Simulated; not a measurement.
**TiO2: deformation potentials from strained cells**

What does a small strain do to the gap and valleys of TiO2? The cell was relaxed beforehand at this level; its volume lies 0.7 % under that of the starting entry.

Method: DFT PBEsol, scalar-relativistic, plane waves, PAW; PAW set soft_1.

**1. The structure**

Symmetry: Pbcn, No. 60, orthorhombic system. Conventional cell: a = 4.538 Å, b = 5.495 Å, c = 4.879 Å, α = 90.00°, β = 90.00°, γ = 90.00°. Nearest to Ti lie 6 O at 1.87 to 2.09 Å. Nearest to O lie 3 Ti at 1.87 to 2.09 Å. Farther neighbours and most contacts between anions are not listed.

**2. Tight relaxation**

The runs that follow take small differences, which need a base closer to rest than an ordinary relaxation gives.

input.yaml reads:

```yaml
crystal:
  lattice:
    - [4.5382558208, 0.0, 0.0]
    - [0.0, 5.4949216628, 0.0]
    - [0.0, 0.0, 4.8788343286]
  atoms:
    - { symbol: Ti, position: [0.0, 0.175281728, 0.25] }
    - { symbol: Ti, position: [0.5, 0.324718272, 0.75] }
    - { symbol: Ti, position: [0.0, 0.824718272, 0.75] }
    - { symbol: Ti, position: [0.5, 0.675281728, 0.25] }
    - { symbol: O, position: [0.2716447878, 0.3818627628, 0.4188065773] }
    - { symbol: O, position: [0.2283552122, 0.1181372372, 0.9188065773] }
    - { symbol: O, position: [0.7716447878, 0.1181372372, 0.5811934227] }
    - { symbol: O, position: [0.7283552122, 0.3818627628, 0.0811934227] }
    - { symbol: O, position: [0.7283552122, 0.6181372372, 0.5811934227] }
    - { symbol: O, position: [0.7716447878, 0.8818627628, 0.0811934227] }
    - { symbol: O, position: [0.2283552122, 0.8818627628, 0.4188065773] }
    - { symbol: O, position: [0.2716447878, 0.6181372372, 0.9188065773] }
kpoints:
  mp_grid: { grid: [4, 4, 4] }
hamiltonian:
  xc: pbesol
  pseudopotentials: { kind: paw, paw: { folder: soft_1 }, xc_functional: pbe }
scf:
  occupations: { method: fixed }
output:
  forces: true
  stress: true
  eigenvalues: true
basis:
  ecutwfc: 600.0
relax:
  adjacent_minimum: "off"
  f_tol: 0.001
  max_steps: 60
  cell: { stress_tol: 0.01 }
```

On the command line:

```console
> dft run input.yaml --threads 4 --pin off --max-ram 10240MiB --backend cpu --events-out ev --progress --plain --runs-dir out
```

Numbers of over 12 decimals in the logs are rounded to 6 here.

The log of the run:

```text
Engine: dft, aarch64-unknown-linux-gnu
Pseudopotentials: kind: paw
Pseudopotential: Ti, paw, valence charge 12, recommended cutoff 420 eV (normal), soft_1/Ti.paw
Pseudopotential: O, paw, valence charge 6, recommended cutoff 420 eV (normal), soft_1/O.paw
Functional definition: PBEsol
  exchange = pbesol_x
  correlation = pbesol_c
Crystal: 12 atoms, lattice volume = 121.665 Å³
[...]
- { symbol: O, position: [0.271585, 0.381841, 0.418814] }
    - { symbol: O, position: [0.228415, 0.118159, 0.918814] }
    - { symbol: O, position: [0.771585, 0.118159, 0.581186] }
    - { symbol: O, position: [0.728415, 0.381841, 0.081186] }
    - { symbol: O, position: [0.728415, 0.618159, 0.581186] }
    - { symbol: O, position: [0.771585, 0.881841, 0.081186] }
    - { symbol: O, position: [0.228415, 0.881841, 0.418814] }
    - { symbol: O, position: [0.271585, 0.618159, 0.918814] }
[key lines of the parts left out:]
SCF converged after 5 iterations
Free energy (F): -14399.379984 eV
Fermi energy:    8.945395 eV
P = ⅓ Tr σ = -0.0007 GPa (-0.007 kbar)
```

Elapsed: 24 s, on 4 threads of Arm Neoverse V1, shared host; peak memory 0.75 GiB; 95 s of CPU time.

Little changed from the start: no atom moved by 0.005 Å and no cell edge by 0.1 %.

A gap read on the k-mesh alone can miss the band edges.

This step gave:

```yaml
free_energy: -14399.3800 eV
pressure: -6.64e-4 GPa
energy_per_atom: -1199.9483 eV
volume_per_atom: 10.14 Å³/atom
vbm_k: 0, 0, 0
cbm_k: 0, 0, -0.5
gap_on_the_ground_state_mesh: 2.661 eV
direct_gap_on_the_ground_state_mesh: 2.720 eV
```

**3. Curvature at the band edges**

The curvature is taken from levels at small steps around each extremum, in 13 directions and at two step lengths.

input.yaml reads:

```yaml
crystal:
  lattice:
    - [4.5383750995, 0.0, 0.0]
    - [0.0, 5.4950422406, 0.0]
    - [0.0, 0.0, 4.8788654811]
  atoms:
    - { symbol: Ti, position: [0.0, 0.1752364761, 0.25] }
    - { symbol: Ti, position: [0.5, 0.3247635239, 0.75] }
    - { symbol: Ti, position: [0.0, 0.8247635239, 0.75] }
    - { symbol: Ti, position: [0.5, 0.6752364761, 0.25] }
    - { symbol: O, position: [0.2715851896, 0.3818413948, 0.4188138052] }
    - { symbol: O, position: [0.2284148104, 0.1181586052, 0.9188138052] }
    - { symbol: O, position: [0.7715851896, 0.1181586052, 0.5811861948] }
    - { symbol: O, position: [0.7284148104, 0.3818413948, 0.0811861948] }
    - { symbol: O, position: [0.7284148104, 0.6181586052, 0.5811861948] }
    - { symbol: O, position: [0.7715851896, 0.8818413948, 0.0811861948] }
    - { symbol: O, position: [0.2284148104, 0.8818413948, 0.4188138052] }
    - { symbol: O, position: [0.2715851896, 0.6181586052, 0.9188138052] }
kpoints:
  mp_grid: { grid: [4, 4, 4] }
hamiltonian:
  xc: pbesol
  pseudopotentials: { kind: paw, paw: { folder: soft_1 }, xc_functional: pbe }
scf:
  occupations: { method: gaussian, width: 0.01 }
  n_extra_bands: 18
output:
  eigenvalues: true
  eigenstates:
    kpoints:
      - [0.0, 0.0, -0.5]
      - [0.005778439, 0.0, -0.5]
      - [0.0, 0.006996505, -0.5]
      - [0.0, 0.0, -0.493788036]
      - [0.004085973, 0.004947276, -0.5]
      - [0.004085973, -0.004947276, -0.5]
      - [0.004085973, 0.0, -0.495607478]
      - [0.004085973, 0.0, -0.504392522]
      [... 257 more points cut here ...]
basis:
  ecutwfc: 600.0
checkpoint:
  read: start.run
  write: ck
  compress: false
  write_wavefunctions: false
  write_every: 100000
```

The log of the run:

```text
Warning: checkpoint.read: basis.xc_grid differs: saved 2, current 1 (points along each axis for each point of the dense box; where the key is left out runs that use forces, runs that use the stress, dielectric runs by a finite field, finite-displacement phonons, runs of phonons.displacement_patterns under a GGA or a meta-GGA, phonons by method: dfpt, dielectric runs by the response, runs on support functions, runs on [...]
[...]
--- Band table (eV; the first three rows and the last of 27) ---
  k-point 0: bands = [... 44 lower, 8.4175, 8.5388, 8.9302, 8.9454, 11.6654, 11.6714, 11.8132, 11.8366, ... 14 higher]
  k-point 1: bands = [... 44 lower, 8.1653, 8.6574, 8.7144, 8.8426, 11.7460, 11.8000, 11.8347, 11.8725, ... 14 higher]
  k-point 2: bands = [... 44 lower, 8.5090, 8.5090, 8.6495, 8.6495, 11.6059, 11.6059, 12.0507, 12.0507, ... 14 higher]
  k-point 26: bands = [... 44 lower, 8.1251, 8.1251, 8.1251, 8.1251, 12.0098, 12.0098, 12.0098, 12.0098, ... 14 higher]
[key lines of the parts left out:]
SCF converged after 2 iterations
Free energy (F): -14399.380002 eV
Fermi energy:    10.275636 eV
```

Wall time 49 s (4 threads); peak memory 1.7 GiB.

Numbers from this step:

```yaml
gap: 2.660 eV
least_direct_gap_at_the_extrema: 2.72 eV
```

Principal masses from central differences at 0.008 and 0.03 1/Å; none where several bands meet, where no mass tensor could be fitted or where the gap at the point is too small for a parabola; none for the valence maximum, since another band lies close below it and the curvature changes within a few kT or between the two step lengths. Band extrema:

| band | point | k1 | k2 | k3 | valleys in the zone | degeneracy | E - E_VBM (eV) | direct gap there (eV) | m1 (m_e) | m2 (m_e) | m3 (m_e) | DOS mass of one valley (m_e) | conductivity mass (m_e) | non-parabolicity (1/eV) |
| --- | --- | --- | --- | --- | --- | --- | --- | --- | --- | --- | --- | --- | --- | --- |
| conduction | Z | 0 | 0 | -0.5 | 1 | 2 | 2.66 | 2.956 | - | - | - | - | - | - |
| conduction | (0,0.16,0.09) | 0 | 0.1565 | 0.0942 | 4 | 1 | 2.699 | 2.74 | 1.28 | 2.23 | 3.99 | 2.25 | 2.02 | - |
| conduction | (0.41,-0.5,0.31) | 0.4056 | -0.5 | 0.3115 | 4 | 1 | 2.813 | 3.253 | 1.16 | 1.76 | 4.34 | 2.07 | 1.81 | - |
| valence | Γ | 0 | 0 | 0 | 1 | 1 | 0 | 2.72 | - | - | - | - | - | - |
| valence | (-0.5,0.17,0) | -0.5 | 0.1673 | 0 | 2 | 2 | -0.2292 | 3.357 | - | - | - | - | - | - |

The refined gap is 2.660 eV, within a few meV of the value on the ground-state mesh.

**4. Strained cell: uniform, +0.5 %**

Uniform scaling of the cell gives the volume potentials and the stiffness against it.

The cell differs from the one that the last finished run ended in (a 4.538 → 4.561 Å, b 5.495 → 5.523 Å, c 4.879 → 4.903 Å).

Changes to input.yaml since step 3:

```diff
@@ -2,5 +2,5 @@
   lattice:
-    - [4.5383750995, 0.0, 0.0]
-    - [0.0, 5.4950422406, 0.0]
-    - [0.0, 0.0, 4.8788654811]
+    - [4.561066975, 0.0, 0.0]
+    - [0.0, 5.5225174518, 0.0]
+    - [0.0, 0.0, 4.9032598085]
   atoms:
@@ -25,4 +25,6 @@
   occupations: { method: gaussian, width: 0.01 }
-  n_extra_bands: 18
+  n_extra_bands: 12
 output:
+  forces: true
+  stress: true
   eigenvalues: true
@@ -30,18 +32,15 @@
     kpoints:
-      - [0.0, 0.0, -0.5]
-      - [0.005778439, 0.0, -0.5]
-      - [0.0, 0.006996505, -0.5]
-      - [0.0, 0.0, -0.493788036]
-      - [0.004085973, 0.004947276, -0.5]
-      - [0.004085973, -0.004947276, -0.5]
-      - [0.004085973, 0.0, -0.495607478]
-      - [0.004085973, 0.0, -0.504392522]
-      [... 257 more points cut here ...]
+      - [0.0, 0.0, 0.5]
+      - [0.0, -0.156460619, -0.094205189]
+      - [0.0, -0.156460619, 0.094205189]
+      - [-0.405619937, 0.5, -0.311508444]
+      - [-0.405619937, 0.5, 0.311508444]
+      - [0.0, 0.0, 0.0]
+  write_potential: true
+  volumetric_format: npy
 basis:
   ecutwfc: 600.0
-checkpoint:
-  read: start.run
-  write: ck
-  compress: false
-  write_wavefunctions: false
-  write_every: 100000
+relax:
+  adjacent_minimum: "off"
+  f_tol: 0.002
+  max_steps: 30
```

The log of the run:

```text
[...]
- { symbol: O, position: [0.272287, 0.380394, 0.418499] }
    - { symbol: O, position: [0.227713, 0.119606, 0.918499] }
    - { symbol: O, position: [0.772287, 0.119606, 0.581501] }
    - { symbol: O, position: [0.727713, 0.380394, 0.081501] }
    - { symbol: O, position: [0.727713, 0.619606, 0.581501] }
    - { symbol: O, position: [0.772287, 0.880394, 0.081501] }
    - { symbol: O, position: [0.227713, 0.880394, 0.418499] }
    - { symbol: O, position: [0.272287, 0.619606, 0.918499] }
[key lines of the parts left out:]
SCF converged after 2 iterations
Free energy (F): -14399.361134 eV
Fermi energy:    10.036509 eV
P = ⅓ Tr σ = -3.2540 GPa (-32.540 kbar)
```

Run time: 35 s. Hardware: 4 threads; peak memory 0.75 GiB.

Step by step:

| step | energy less that of the first step (eV) | largest force component (eV/Å) |
| --- | --- | --- |
| 1 | 0.0000 | 0.0604 |
| 2 | -0.0015 | 0.0335 |
| 3 | -0.0020 | 0.0160 |
| 4 | -0.0020 | 0.0082 |
| 5 | -0.0021 | 0.0010 |
| 6 | -0.0021 | 0.0010 |

The run keeps the 8 symmetry operations that it works with, so distortions that break them were not tested.

The relaxed structure:

```
Ti O
1.0
     4.56107    0.00000    0.00000
     0.00000    5.52252    0.00000
     0.00000    0.00000    4.90326
Ti O
4 8
Direct
  0.00000 0.17532 0.25000
  0.50000 0.32468 0.75000
  0.00000 0.82468 0.75000
  0.50000 0.67532 0.25000
  0.27229 0.38039 0.41850
  0.22771 0.11961 0.91850
  0.77229 0.11961 0.58150
  0.72771 0.38039 0.08150
  0.72771 0.61961 0.58150
  0.77229 0.88039 0.08150
  0.22771 0.88039 0.41850
  0.27229 0.61961 0.91850
```

From the run's Fermi level; bands 1 to 48 are filled. Levels at the listed points:

| k1 | k2 | k3 | band 46 (eV) | band 47 (eV) | band 48 (eV) | band 49 (eV) | band 50 (eV) | band 51 (eV) |
| --- | --- | --- | --- | --- | --- | --- | --- | --- |
| 0 | 0 | 0.5 | -1.735 | -1.601 | -1.601 | 1.303 | 1.303 | 1.744 |
| 0 | -0.1565 | -0.0942 | -1.875 | -1.384 | -1.354 | 1.343 | 1.482 | 1.514 |
| 0 | -0.1565 | 0.0942 | -1.875 | -1.384 | -1.354 | 1.343 | 1.482 | 1.514 |
| -0.4056 | 0.5 | -0.3115 | -2.196 | -1.972 | -1.741 | 1.46 | 1.603 | 1.765 |
| -0.4056 | 0.5 | 0.3115 | -2.196 | -1.972 | -1.741 | 1.46 | 1.603 | 1.765 |
| 0 | 0 | 0 | -1.717 | -1.316 | -1.303 | 1.358 | 1.372 | 1.512 |

The pressure is -3.25 GPa.

From the first step to the last the energy fell by 0.002 eV, and the largest move was 0.009 Å (O10 and 7 other atoms alike).

**5. Strained cell: uniform, -0.5 %**

The opposite sign, so that central differences cancel the even orders.

The cell differs from the one that the last finished run ended in (a 4.561 → 4.516 Å, b 5.523 → 5.468 Å, c 4.903 → 4.854 Å).

Changes to input.yaml since step 4:

```diff
@@ -2,5 +2,5 @@
   lattice:
-    - [4.561066975, 0.0, 0.0]
-    - [0.0, 5.5225174518, 0.0]
-    - [0.0, 0.0, 4.9032598085]
+    - [4.515683224, 0.0, 0.0]
+    - [0.0, 5.4675670294, 0.0]
+    - [0.0, 0.0, 4.8544711537]
   atoms:
```

The log of the run:

```text
[...]
Crystal: 12 atoms, lattice volume = 119.856 Å³
Basis set: ecut = 600 eV, 4001 PW (Γ), exchange–correlation on 80×90×80 points (8 copies of the dense FFT grid, shifted against one another)
Bands: 60, of which v1, the nominal top of the filled ones, is band 48 counted from 1 (47 counted from 0)
Symmetry: 8 space group operations
[...]
- { symbol: O, position: [0.270781, 0.383347, 0.419191] }
    - { symbol: O, position: [0.229219, 0.116653, 0.919191] }
    - { symbol: O, position: [0.770781, 0.116653, 0.580809] }
    - { symbol: O, position: [0.729219, 0.383347, 0.080809] }
    - { symbol: O, position: [0.729219, 0.616653, 0.580809] }
    - { symbol: O, position: [0.770781, 0.883347, 0.080809] }
    - { symbol: O, position: [0.229219, 0.883347, 0.419191] }
    - { symbol: O, position: [0.270781, 0.616653, 0.919191] }
[key lines of the parts left out:]
SCF converged after 5 iterations
Free energy (F): -14399.360529 eV
Fermi energy:    10.526388 eV
P = ⅓ Tr σ = 3.4767 GPa (34.767 kbar)
```

Elapsed: 31 s, on 4 threads; peak memory 0.74 GiB; 2 min of CPU time.

Relaxation path:

| step | energy less that of the first step (eV) | largest force component (eV/Å) |
| --- | --- | --- |
| 1 | 0.0000 | 0.0625 |
| 2 | -0.0015 | 0.0363 |
| 3 | -0.0021 | 0.0115 |
| 4 | -0.0021 | 0.0057 |
| 5 | -0.0021 | 0.0002 |

Forces are held to the 8 operations that the run works with; a distortion that breaks them can't arise in this run.

The relaxed structure:

```
Ti O
1.0
     4.51568    0.00000    0.00000
     0.00000    5.46757    0.00000
     0.00000    0.00000    4.85447
Ti O
4 8
Direct
  0.00000 0.17534 0.25000
  0.50000 0.32466 0.75000
  0.00000 0.82466 0.75000
  0.50000 0.67534 0.25000
  0.27078 0.38335 0.41919
  0.22922 0.11665 0.91919
  0.77078 0.11665 0.58081
  0.72922 0.38335 0.08081
  0.72922 0.61665 0.58081
  0.77078 0.88335 0.08081
  0.22922 0.88335 0.41919
  0.27078 0.61665 0.91919
```

From the run's Fermi level; bands 1 to 48 are filled. Levels at the listed points:

| k1 | k2 | k3 | band 46 (eV) | band 47 (eV) | band 48 (eV) | band 49 (eV) | band 50 (eV) | band 51 (eV) |
| --- | --- | --- | --- | --- | --- | --- | --- | --- |
| 0 | 0 | 0.5 | -1.805 | -1.658 | -1.658 | 1.353 | 1.353 | 1.801 |
| 0 | -0.1565 | -0.0942 | -1.925 | -1.465 | -1.395 | 1.389 | 1.54 | 1.569 |
| 0 | -0.1565 | 0.0942 | -1.925 | -1.465 | -1.395 | 1.389 | 1.54 | 1.569 |
| -0.4056 | 0.5 | -0.3115 | -2.263 | -2.03 | -1.806 | 1.502 | 1.615 | 1.805 |
| -0.4056 | 0.5 | 0.3115 | -2.263 | -2.03 | -1.806 | 1.502 | 1.615 | 1.805 |
| 0 | 0 | 0 | -1.762 | -1.399 | -1.353 | 1.413 | 1.418 | 1.548 |

The pressure is 3.48 GPa.

**6. Strained cell: along x, +0.5 %**

A stretch along x gives the potentials and stresses for that axis.

The cell differs from the one that the last finished run ended in (a 4.516 → 4.561 Å, b 5.468 → 5.495 Å, c 4.854 → 4.879 Å).

Changes to input.yaml since step 5:

```diff
@@ -2,5 +2,5 @@
   lattice:
-    - [4.515683224, 0.0, 0.0]
-    - [0.0, 5.4675670294, 0.0]
-    - [0.0, 0.0, 4.8544711537]
+    - [4.561066975, 0.0, 0.0]
+    - [0.0, 5.4950422406, 0.0]
+    - [0.0, 0.0, 4.8788654811]
   atoms:
```

The log of the run:

```text
[...]
Crystal: 12 atoms, lattice volume = 122.280 Å³
Basis set: ecut = 600 eV, 4097 PW (Γ), exchange–correlation on 80×90×80 points (8 copies of the dense FFT grid, shifted against one another)
Bands: 60, of which v1, the nominal top of the filled ones, is band 48 counted from 1 (47 counted from 0)
Symmetry: 8 space group operations
[...]
- { symbol: O, position: [0.272089, 0.381523, 0.418725] }
    - { symbol: O, position: [0.227911, 0.118477, 0.918725] }
    - { symbol: O, position: [0.772089, 0.118477, 0.581275] }
    - { symbol: O, position: [0.727911, 0.381523, 0.081275] }
    - { symbol: O, position: [0.727911, 0.618477, 0.581275] }
    - { symbol: O, position: [0.772089, 0.881523, 0.081275] }
    - { symbol: O, position: [0.227911, 0.881523, 0.418725] }
    - { symbol: O, position: [0.272089, 0.618477, 0.918725] }
[key lines of the parts left out:]
SCF converged after 3 iterations
Free energy (F): -14399.376851 eV
Fermi energy:    10.195735 eV
P = ⅓ Tr σ = -1.1265 GPa (-11.265 kbar)
```

It took 29 s on 4 threads; peak memory 0.75 GiB; 1.9 min of CPU time.

Hardly anything moved in the relaxation; the energy changed by under 0.2 meV an atom.

From the run's Fermi level; bands 1 to 48 are filled. Levels at the listed points:

| k1 | k2 | k3 | band 46 (eV) | band 47 (eV) | band 48 (eV) | band 49 (eV) | band 50 (eV) | band 51 (eV) |
| --- | --- | --- | --- | --- | --- | --- | --- | --- |
| 0 | 0 | 0.5 | -1.759 | -1.609 | -1.609 | 1.321 | 1.321 | 1.767 |
| 0 | -0.1565 | -0.0942 | -1.883 | -1.403 | -1.379 | 1.361 | 1.508 | 1.532 |
| 0 | -0.1565 | 0.0942 | -1.883 | -1.403 | -1.379 | 1.361 | 1.508 | 1.532 |
| -0.4056 | 0.5 | -0.3115 | -2.222 | -1.987 | -1.767 | 1.478 | 1.609 | 1.787 |
| -0.4056 | 0.5 | 0.3115 | -2.222 | -1.987 | -1.767 | 1.478 | 1.609 | 1.787 |
| 0 | 0 | 0 | -1.726 | -1.341 | -1.321 | 1.375 | 1.39 | 1.528 |

**7. Strained cell: along x, -0.5 %**

The same strain reversed: the difference of the two runs gives the linear term.

The cell differs from the one that the last finished run ended in (a 4.561 → 4.516 Å).

Changes to input.yaml since step 6:

```diff
@@ -2,3 +2,3 @@
   lattice:
-    - [4.561066975, 0.0, 0.0]
+    - [4.515683224, 0.0, 0.0]
     - [0.0, 5.4950422406, 0.0]
```

The log of the run:

```text
[...]
Crystal: 12 atoms, lattice volume = 121.064 Å³
Basis set: ecut = 600 eV, 4045 PW (Γ), exchange–correlation on 80×90×80 points (8 copies of the dense FFT grid, shifted against one another)
Bands: 60, of which v1, the nominal top of the filled ones, is band 48 counted from 1 (47 counted from 0)
Symmetry: 8 space group operations
[...]
- { symbol: O, position: [0.271070, 0.382122, 0.418870] }
    - { symbol: O, position: [0.228930, 0.117878, 0.918870] }
    - { symbol: O, position: [0.771070, 0.117878, 0.581130] }
    - { symbol: O, position: [0.728930, 0.382122, 0.081130] }
    - { symbol: O, position: [0.728930, 0.617878, 0.581130] }
    - { symbol: O, position: [0.771070, 0.882122, 0.081130] }
    - { symbol: O, position: [0.228930, 0.882122, 0.418870] }
    - { symbol: O, position: [0.271070, 0.617878, 0.918870] }
[key lines of the parts left out:]
SCF converged after 3 iterations
Free energy (F): -14399.376848 eV
Fermi energy:    10.365725 eV
P = ⅓ Tr σ = 1.1531 GPa (11.531 kbar)
```

Wall time 29 s (4 threads); peak memory 0.74 GiB.

No atom moved by 0.005 Å in the relaxation.

From the run's Fermi level; bands 1 to 48 are filled. Levels at the listed points:

| k1 | k2 | k3 | band 46 (eV) | band 47 (eV) | band 48 (eV) | band 49 (eV) | band 50 (eV) | band 51 (eV) |
| --- | --- | --- | --- | --- | --- | --- | --- | --- |
| 0 | 0 | 0.5 | -1.784 | -1.653 | -1.653 | 1.329 | 1.329 | 1.772 |
| 0 | -0.1565 | -0.0942 | -1.919 | -1.447 | -1.373 | 1.368 | 1.509 | 1.546 |
| 0 | -0.1565 | 0.0942 | -1.919 | -1.447 | -1.373 | 1.368 | 1.509 | 1.546 |
| -0.4056 | 0.5 | -0.3115 | -2.239 | -2.019 | -1.782 | 1.478 | 1.604 | 1.779 |
| -0.4056 | 0.5 | 0.3115 | -2.239 | -2.019 | -1.782 | 1.478 | 1.604 | 1.779 |
| 0 | 0 | 0 | -1.755 | -1.379 | -1.329 | 1.391 | 1.395 | 1.537 |

(Part 1 of 2 ends here.)

[Launcher and loader lines and one remark on files are left out of these logs.]

[Logs are printed without paths, hosts, clocks, repeated set-up lines and the standing remarks that a program may print on its own settings, such as how far it seeks lower states.]

[Hosts, paths, dates, database ids (printed as entryN), source tags and the programs' standing remarks are cut or masked in the printed files.]
